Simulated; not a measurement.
**F_N in AlN (F-43m): charge-transition levels and formation energies**

Aim: at which Fermi levels does F_N in AlN (F-43m) change its charge? The model is a cell of 54 host atoms with 1 N taken out and 1 F put in.

Program: an electronic-structure code. Level of theory: place-levels on r2SCAN runs: charge-transition levels and formation energies with image-charge correction and potential alignment at the atomic sites; PAW set soft_1. Results are calculated unless marked as measured.

Report form: the programs' logs are mostly left out.

## (1) Starting point

The cell holds 54 atoms: 27 Al, 26 N and 1 F. Its edges and angles: a = 9.269 Å, b = 9.269 Å, c = 9.269 Å, α = 60.0°, β = 60.0°, γ = 60.0°. It derives from AlN (space group F-43m). Nearest the centre at fractional (0.417, 0.417, 0.417): F28 at 0.00 Å, Al29 at 1.89 Å, Al45 at 1.89 Å, Al33 at 1.89 Å, Al27 at 1.89 Å, N30 at 3.09 Å, N24 at 3.09 Å, N12 at 3.09 Å.

As a file:

```xyz
54
Lattice="0.0000 6.5542 6.5542 6.5542 0.0000 6.5542 6.5542 6.5542 0.0000" Properties=species:S:1:pos:R:3 pbc="T T T"
Al    0.0000    0.0000    0.0000
N     1.0924    1.0924    1.0924
Al    2.1847    2.1847    0.0000
N     3.2771    3.2771    1.0924
Al    4.3695    4.3695    0.0000
N     5.4618    5.4618    1.0924
Al    2.1847    0.0000    2.1847
N     3.2771    1.0924    3.2771
Al    4.3695    2.1847    2.1847
N     5.4618    3.2771    3.2771
Al    6.5542    4.3695    2.1847
N     7.6466    5.4618    3.2771
Al    4.3695    0.0000    4.3695
N     5.4618    1.0924    5.4618
Al    6.5542    2.1847    4.3695
N     7.6466    3.2771    5.4618
Al    8.7389    4.3695    4.3695
N     9.8313    5.4618    5.4618
Al    0.0000    2.1847    2.1847
N     1.0924    3.2771    3.2771
Al    2.1847    4.3695    2.1847
N     3.2771    5.4618    3.2771
Al    4.3695    6.5542    2.1847
N     5.4618    7.6466    3.2771
Al    2.1847    2.1847    4.3695
N     3.2771    3.2771    5.4618
Al    4.3695    4.3695    4.3695
F     5.4618    5.4618    5.4618
Al    6.5542    6.5542    4.3695
N     7.6466    7.6466    5.4618
Al    4.3695    2.1847    6.5542
N     5.4618    3.2771    7.6466
Al    6.5542    4.3695    6.5542
N     7.6466    5.4618    7.6466
Al    8.7389    6.5542    6.5542
N     9.8313    7.6466    7.6466
Al    0.0000    4.3695    4.3695
N     1.0924    5.4618    5.4618
Al    2.1847    6.5542    4.3695
N     3.2771    7.6466    5.4618
Al    4.3695    8.7389    4.3695
N     5.4618    9.8313    5.4618
Al    2.1847    4.3695    6.5542
N     3.2771    5.4618    7.6466
Al    4.3695    6.5542    6.5542
N     5.4618    7.6466    7.6466
Al    6.5542    8.7389    6.5542
N     7.6466    9.8313    7.6466
Al    4.3695    4.3695    8.7389
N     5.4618    5.4618    9.8313
Al    6.5542    6.5542    8.7389
N     7.6466    7.6466    9.8313
Al    8.7389    8.7389    8.7389
N     9.8313    9.8313    9.8313
```

The host's dielectric constants go in as inputs: 4.64 for the electrons alone, 8.51 with the ions, computed on the host (DFPT, PBEsol, on the r2SCAN cell), and a cell off the functional's own equilibrium shifts the ionic part.

The cell's shortest repeat is 9.3 Å.

## (2) The runs of each charge state

A transition level is the Fermi level at which two charge states cost the same, so each charge needs its own total energy, at its own relaxed structure.

Random displacements of about 0.05 Å break the site symmetry at the start, so that the relaxation can reach a distorted minimum if there is one. Forces are taken at one point at (¼, ¼, ¼). The cell holds 1 electron more than the neutral one, with a uniform background that keeps it neutral on the whole. The electron count is odd, so at least one spin is unpaired; this run locks the moment at 1 μB.

The sampling was tested on the host first: at the k-points planned (1x1x1 shifted 0.25 0.25 0.25) its energy lies 0.045 eV an atom from the dense-mesh value, so the final energies take a denser sampling.

One state's input; the others differ in charge, spin, start and seed, and in occupations where the table says so.

qm1_M1.relax/input.yaml reads:

```yaml
crystal:
  lattice:
    - [0.0, 6.55418986, 6.55418986]
    - [6.55418986, 0.0, 6.55418986]
    - [6.55418986, 6.55418986, 0.0]
  atoms:
    - { symbol: Al, position: [0.0, 0.0, 0.0] }
    - { symbol: "N", position: [0.08333333, 0.08333333, 0.08333333] }
    - { symbol: Al, position: [0.0, 0.0, 0.33333333] }
    - { symbol: "N", position: [0.08333333, 0.08333333, 0.41666667] }
    - { symbol: Al, position: [0.0, 0.0, 0.66666667] }
    - { symbol: "N", position: [0.08333333, 0.08333333, 0.75] }
    - { symbol: Al, position: [0.0, 0.33333333, 0.0] }
    - { symbol: "N", position: [0.08333333, 0.41666667, 0.08333333] }
    - { symbol: Al, position: [0.0, 0.33333333, 0.33333333] }
    - { symbol: "N", position: [0.08333333, 0.41666667, 0.41666667] }
    - { symbol: Al, position: [0.0, 0.33333333, 0.66666667] }
    - { symbol: "N", position: [0.08333333, 0.41666667, 0.75] }
    - { symbol: Al, position: [0.0, 0.66666667, 0.0] }
    - { symbol: "N", position: [0.08333333, 0.75, 0.08333333] }
    - { symbol: Al, position: [0.0, 0.66666667, 0.33333333] }
    - { symbol: "N", position: [0.08333333, 0.75, 0.41666667] }
    - { symbol: Al, position: [0.0, 0.66666667, 0.66666667] }
    - { symbol: "N", position: [0.08333333, 0.75, 0.75] }
    - { symbol: Al, position: [0.33333333, 0.0, 0.0] }
    - { symbol: "N", position: [0.41666667, 0.08333333, 0.08333333] }
    - { symbol: Al, position: [0.33333333, 0.0, 0.33333333] }
    - { symbol: "N", position: [0.41666667, 0.08333333, 0.41666667] }
    - { symbol: Al, position: [0.33333333, 0.0, 0.66666667] }
    - { symbol: "N", position: [0.41666667, 0.08333333, 0.75] }
    - { symbol: Al, position: [0.33333333, 0.33333333, 0.0] }
    - { symbol: "N", position: [0.41666667, 0.41666667, 0.08333333] }
    - { symbol: Al, position: [0.33333333, 0.33333333, 0.33333333] }
    - { symbol: F, position: [0.41666667, 0.41666667, 0.41666667] }
    - { symbol: Al, position: [0.33333333, 0.33333333, 0.66666667] }
    - { symbol: "N", position: [0.41666667, 0.41666667, 0.75] }
    - { symbol: Al, position: [0.33333333, 0.66666667, 0.0] }
    - { symbol: "N", position: [0.41666667, 0.75, 0.08333333] }
    - { symbol: Al, position: [0.33333333, 0.66666667, 0.33333333] }
    - { symbol: "N", position: [0.41666667, 0.75, 0.41666667] }
    - { symbol: Al, position: [0.33333333, 0.66666667, 0.66666667] }
    - { symbol: "N", position: [0.41666667, 0.75, 0.75] }
    - { symbol: Al, position: [0.66666667, 0.0, 0.0] }
    - { symbol: "N", position: [0.75, 0.08333333, 0.08333333] }
    - { symbol: Al, position: [0.66666667, 0.0, 0.33333333] }
    - { symbol: "N", position: [0.75, 0.08333333, 0.41666667] }
    - { symbol: Al, position: [0.66666667, 0.0, 0.66666667] }
    - { symbol: "N", position: [0.75, 0.08333333, 0.75] }
    - { symbol: Al, position: [0.66666667, 0.33333333, 0.0] }
    - { symbol: "N", position: [0.75, 0.41666667, 0.08333333] }
    - { symbol: Al, position: [0.66666667, 0.33333333, 0.33333333] }
    - { symbol: "N", position: [0.75, 0.41666667, 0.41666667] }
    - { symbol: Al, position: [0.66666667, 0.33333333, 0.66666667] }
    - { symbol: "N", position: [0.75, 0.41666667, 0.75] }
    - { symbol: Al, position: [0.66666667, 0.66666667, 0.0] }
    - { symbol: "N", position: [0.75, 0.75, 0.08333333] }
    - { symbol: Al, position: [0.66666667, 0.66666667, 0.33333333] }
    - { symbol: "N", position: [0.75, 0.75, 0.41666667] }
    - { symbol: Al, position: [0.66666667, 0.66666667, 0.66666667] }
    - { symbol: "N", position: [0.75, 0.75, 0.75] }
  host:
    repeats: [3, 3, 3]
    atoms:
      - { symbol: Al, position: [0.0, 0.0, 0.0] }
      - { symbol: "N", position: [0.25, 0.25, 0.25] }
total_charge: -1
basis:
  ecutwfc: 500
  xc_grid: 2
hamiltonian:
  xc: r2scan
  pseudopotentials: { kind: paw, paw: { folder: soft_1 } }
kpoints:
  mp_grid: { grid: [1, 1, 1], shift: [0.25, 0.25, 0.25] }
magnetization:
  spin_polarized: true
  initial_magnetization: 1
  spin_locking: { lock_magnetization: hard }
scf:
  occupations: { method: fixed }
  max_iter: 80
output:
  forces: true
  charged_corrections:
    epsilon: 4.64
    static_epsilon: 8.51
    defect_position: [0.416667, 0.416667, 0.416667]
relax:
  f_tol: 0.02
  max_steps: 80
  random_displacement: { amplitude: 0.05, seed: 3288 }
checkpoint:
  write: "../qm1_M1.relax.run"
  compress: false
  write_wavefunctions: true
  write_every: 100000
```

The run is started by

```console
$ dft run input.yaml --threads 4 --pin off --max-ram 7536MiB --backend cpu --events-out ev --progress --plain --runs-dir out
```

Defect states can disperse in a cell of this size, so the energy is taken again at a 2×2×2 shifted mesh, on the relaxed structure.

The run of this state that the levels use, under r2SCAN:

qm1_M1.point/input.yaml reads:

```yaml
crystal:
  checkpoint: "../qm1_M1.relax.run"
  host: checkpoint
total_charge: -1
basis:
  ecutwfc: 500
  xc_grid: 2
hamiltonian:
  xc: r2scan
  pseudopotentials: { kind: paw, paw: { folder: soft_1 } }
kpoints:
  mp_grid: { grid: [2, 2, 2], shift: [0.5, 0.5, 0.5] }
magnetization:
  spin_polarized: true
  initial_magnetization: 1
  spin_locking: { lock_magnetization: hard }
scf:
  occupations: { method: fermi_dirac, width: 0.01 }
  max_iter: 80
output:
  forces: true
  eigenvalues: true
  charged_corrections:
    epsilon: 4.64
    static_epsilon: 8.51
    defect_position: [0.416667, 0.416667, 0.416667]
  eigenstates: { localisation: true }
  populations: true
  efg: {}
checkpoint:
  read: "../qm1_M1.relax.run"
  write: "../qm1_M1.point.run"
  compress: false
  write_wavefunctions: false
  write_every: 100000
```

Relaxations under r2SCAN at one point at (¼, ¼, ¼); times on 4 threads of Arm Neoverse V2, shared host:

```
charge  moment (μB)  occupations    outcome  steps  largest displacement against the far atoms (Å)     time
    −1            1        fixed  converged     21                                            1.76  5.5 min
     0            0        fixed  converged     16                                            1.14     99 s
    +1            1        fixed  converged     10                                            0.55  2.3 min
    +2            0        fixed  converged      5                                            0.23     38 s
```

Single points under r2SCAN at a 2×2×2 shifted mesh; times on 4 threads of Arm Neoverse V2, shared host:

```
charge  moment (μB)  occupations    outcome  time
    −1            1  fermi-dirac  converged  94 s
     0            0  fermi-dirac  converged  36 s
    +1            1  fermi-dirac  converged  89 s
    +2            0  fermi-dirac  converged  38 s
```

Distances (Å) from F28 to the nearest atoms after relaxation with r2SCAN:

```
charge  moment (μB)       1.       2.       3.       4.      5.      6.
    −1            1  Al 1.78  Al 1.78  Al 2.08  Al 2.13  N 2.33  N 2.35
     0            0  Al 1.73  Al 1.74   N 2.49   N 2.50  N 2.52  N 2.52
    +1            1  Al 1.84  Al 1.84  Al 2.39  Al 2.43  N 2.74  N 2.74
    +2            0  Al 2.11  Al 2.12  Al 2.12  Al 2.12  N 3.07  N 3.08
```

## (3) place-levels, r2SCAN

A charged cell interacts with its images and the background, and its potential has another zero than the host's. place-levels removes the first by a point-charge model, screened by the static dielectric constant since the ions have relaxed around the charge, and the second by comparing potentials at atoms far from the defect.

The host is a run of the defect-free crystal in the same cutoffs, grids and k-points, so that basis and sampling errors cancel in part in the differences. The host is run in a cell of 2 atoms on a matching mesh. Its band edges are searched through the zone by a band path, so the gap is smaller than, or equal to, that on the mesh. Chemical potentials are energies per atom of N (N2 molecule) and F (F2 molecule), run with the same functional and cutoff.

levels.point.yaml reads:

```yaml
host:
  run: host.point.run
states: [qm1_M1.point.run, q0.point.run, qp1_M1.point.run, qp2.point.run]
geometry_from:
  qm1_M1.point.run: qm1_M1.relax.run
  q0.point.run: q0.relax.run
  qp1_M1.point.run: qp1_M1.relax.run
  qp2.point.run: qp2.relax.run
  host.point.run: host.relax.run
chemical_potentials:
  "N":
    energy: -384.814403
    dataset: "<sha256 of the dataset>"
  F:
    energy: -806.862156
    dataset: "<sha256 of the dataset>"
epsilon: 4.64
static_epsilon: 8.51
vertical:
  - { from: qm1_M1.point.run, to: qm1_M1.point_neutral.run }
  - { from: qp1_M1.point.run, to: qp1_M1.point_neutral.run }
  - { from: qp2.point.run, to: qp2.point_neutral.run }
```

The run is started by

```console
$ dft place-levels levels.point.yaml -- --threads 4 --pin off --max-ram 7536MiB
```

Elapsed: 0.37 s, on 4 threads of Arm Neoverse V2, shared host.

Under r2SCAN the gap is 3.92 eV, (+2/+1) 3.21, (+1/0) 3.25, (0/−1) 4.44 (outside the gap) eV.

Levels between the charges placed, in eV above the valence top:

```
        gap (eV)  (+2/+1)  (+1/0)  (0/−1)
r2SCAN      3.92     3.21    3.25    4.44
```

Corrections by state:

```
charge  moment (μB)  image terms and alignment (eV)  band filling (eV)  ε used  over the lowest of its charge, as the program ranks them, band filling apart (eV)
    +2          0.0                           1.105                  -    8.51                                                                              0.000
    +1          1.0                           0.297                  -    8.51                                                                              0.000
     0          0.0                           0.000                  -       -                                                                              0.000
    −1          1.0                           0.193                  -    8.51                                                                              0.000
```

The charged structures listed were also run neutral, and place-levels reads from each pair, by the potential or the spins, how wide the charge is by which they differ; that can be the carrier of either run.

```
charge  rms radius (Å)  spread where it is widest against the cell (Å)  wide from (Å)  reading
    +2             3.7                                            2.14           1.31     wide
    +1             2.7                                            1.64           1.31     wide
    −1             2.0                                            1.25           1.31   narrow
```

The neutral runs of these pairs need not share the spin of the lowest neutral state, and very wide values only mean spread over the cell.

From the program's caveats on the states, each cut to its opening words:

- charge +2: it parts from the run at its places by a charge that spreads by about 2.1 Å along one vector (1.3 Å or more is wide), by its potential at epsilon 4.64, taken [...]
- charge +2: its alignment with the host at atomic sites is doubtful: the mean over the far sites moves by -0.2693 eV from their farther parts to their nearer, more than [...]
- charge +1 (1 μB): it parts from the run at its places by a charge that spreads by about 1.6 Å along one vector (1.3 Å or more is wide), by its potential at epsilon 4.64, taken [...]
- charge +1 (1 μB): its alignment with the host at atomic sites is doubtful: the mean over the far sites moves by -0.1058 eV from their farther parts to their nearer, more than [...]
- charge +1 (1 μB), −1 (1 μB): flagged: stability check not made
- charge 0: its alignment with the host at atomic sites is doubtful: the mean over the far sites moves by +0.0556 eV from their farther parts to their nearer, more than [...]
- charge −1 (1 μB): its alignment with the host at atomic sites is doubtful: the mean over the far sites moves by +0.0986 eV from their farther parts to their nearer, more than [...]

The host's formation energy from the elements is -1.603 eV per atom; it sets how far the chemical potentials can move.

Limit set by the element alone; other compounds of these elements are not counted. Chemical potentials from the elements' reference states: Al 0.00 eV, N -3.21 eV, F 0.00 eV. Formation energies (Al-rich), with the Fermi level at the valence top and at the conduction bottom (gap 3.92 eV):

```
charge  at valence top (eV)  at conduction bottom (eV)  correction included (eV)
    +2                -7.32                       0.51                      1.10
    +1                -4.11                      -0.20                      0.30
     0                -0.87                      -0.87                      0.00
    −1                 3.58                      -0.34                      0.19
```

```tsv
Fermi level (eV)	lowest formation energy (eV)
0.00	-7.32
0.36	-6.61
0.71	-5.90
1.07	-5.19
1.42	-4.48
1.78	-3.76
2.14	-3.05
2.49	-2.33
2.85	-1.62
3.21	-0.91
3.56	-0.87
3.92	-0.87
```

(Part 1 of 2 ends here.)

[Logs are printed without paths, hosts, clocks, repeated set-up lines and the standing remarks that a program may print on its own settings, such as how far it seeks lower states.]

[Hosts, paths, dates, database ids (printed as entryN), source tags and the programs' standing remarks are cut or masked in the printed files.]

[Where a table of states has a column of steps, it counts the stored structures, which are thinned; the runs took as many ionic steps or more.]

[A defect's name tells the site on which it was built; relaxed atoms can leave that site.]

[For some hosts the program warned that the k-mesh of the response run may be too coarse for force constants and the static dielectric constant; such warnings are not shown here.]
